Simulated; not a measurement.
# Calculated records

```
! title: Phonon-limited resistivity of YbCu4Ni (F-43m)
! method: DFT PBEsol, scalar-relativistic, plane waves, PAW; PAW set soft_1
! program: unnamed code
! settings of one run: cutoff 420 eV, 6×6×6 k-mesh, Methfessel-Paxton occupations, smearing width 0.2 eV, 16×16×16 scattering mesh, 2×2×2 q-mesh, PAW set soft 1
! cost: 6 runs, 24 min in all on 8 threads of Intel Xeon at 2.70GHz, shared host (the runs of this entry)
! notes: This run has no spin polarisation, although Ni can carry a moment. The program’s warnings: phonon interpolation lacks quadrupole term. The resistivity is not converged: the component that moves most changes by 49 % between the two finest meshes at 300 K. In the run quoted no mode is imaginary at the wavevectors of the 2×2×2 mesh; wavevectors off that mesh are interpolated. Only scattering by harmonic phonons counts; impurities, grain boundaries and thermal expansion are left out. The 4f states of Yb are treated as bands, without U; where they hold local moments or sit near the Fermi level, these numbers describe another metal than the real one.
! run: PBEsol, q 2×2×2, k 6×6×6, scattering 16×16×16 (scattering mesh 16×16×16)
! coupling constant λ: 0.152
! log mean phonon energy ħω_log: 11.2 meV
! states at the Fermi level: 1.94 states/eV/spin/cell
! resistivity at 300 K: 15.3 μΩ cm
! Drude plasma energy: 3.61 eV
! resistivity times mean free path: 13.0 × 10⁻¹⁶ Ω m²
! Hall coefficient at 300 K: -31 × 10⁻¹¹ m³/C
! change between its two finest scattering meshes: λ 10 %, resistivity at 300 K 49 %
! time of that run: 14 min
CELL_PARAMETERS angstrom
0.00000 3.42889 3.42889
3.42889 0.00000 3.42889
3.42889 3.42889 0.00000
ATOMIC_POSITIONS crystal
Yb 0.00000 0.00000 0.00000
Cu 0.37601 0.37601 0.37601
Cu 0.87196 0.37601 0.37601
Cu 0.37601 0.37601 0.87196
Cu 0.37601 0.87196 0.37601
Ni 0.75000 0.75000 0.75000
```

[Logs are printed without paths, hosts, clocks, repeated set-up lines and the standing remarks that a program may print on its own settings, such as how far it seeks lower states.]

[Hosts, paths, dates, database ids (printed as entryN), source tags and the programs' standing remarks are cut or masked in the printed files.]
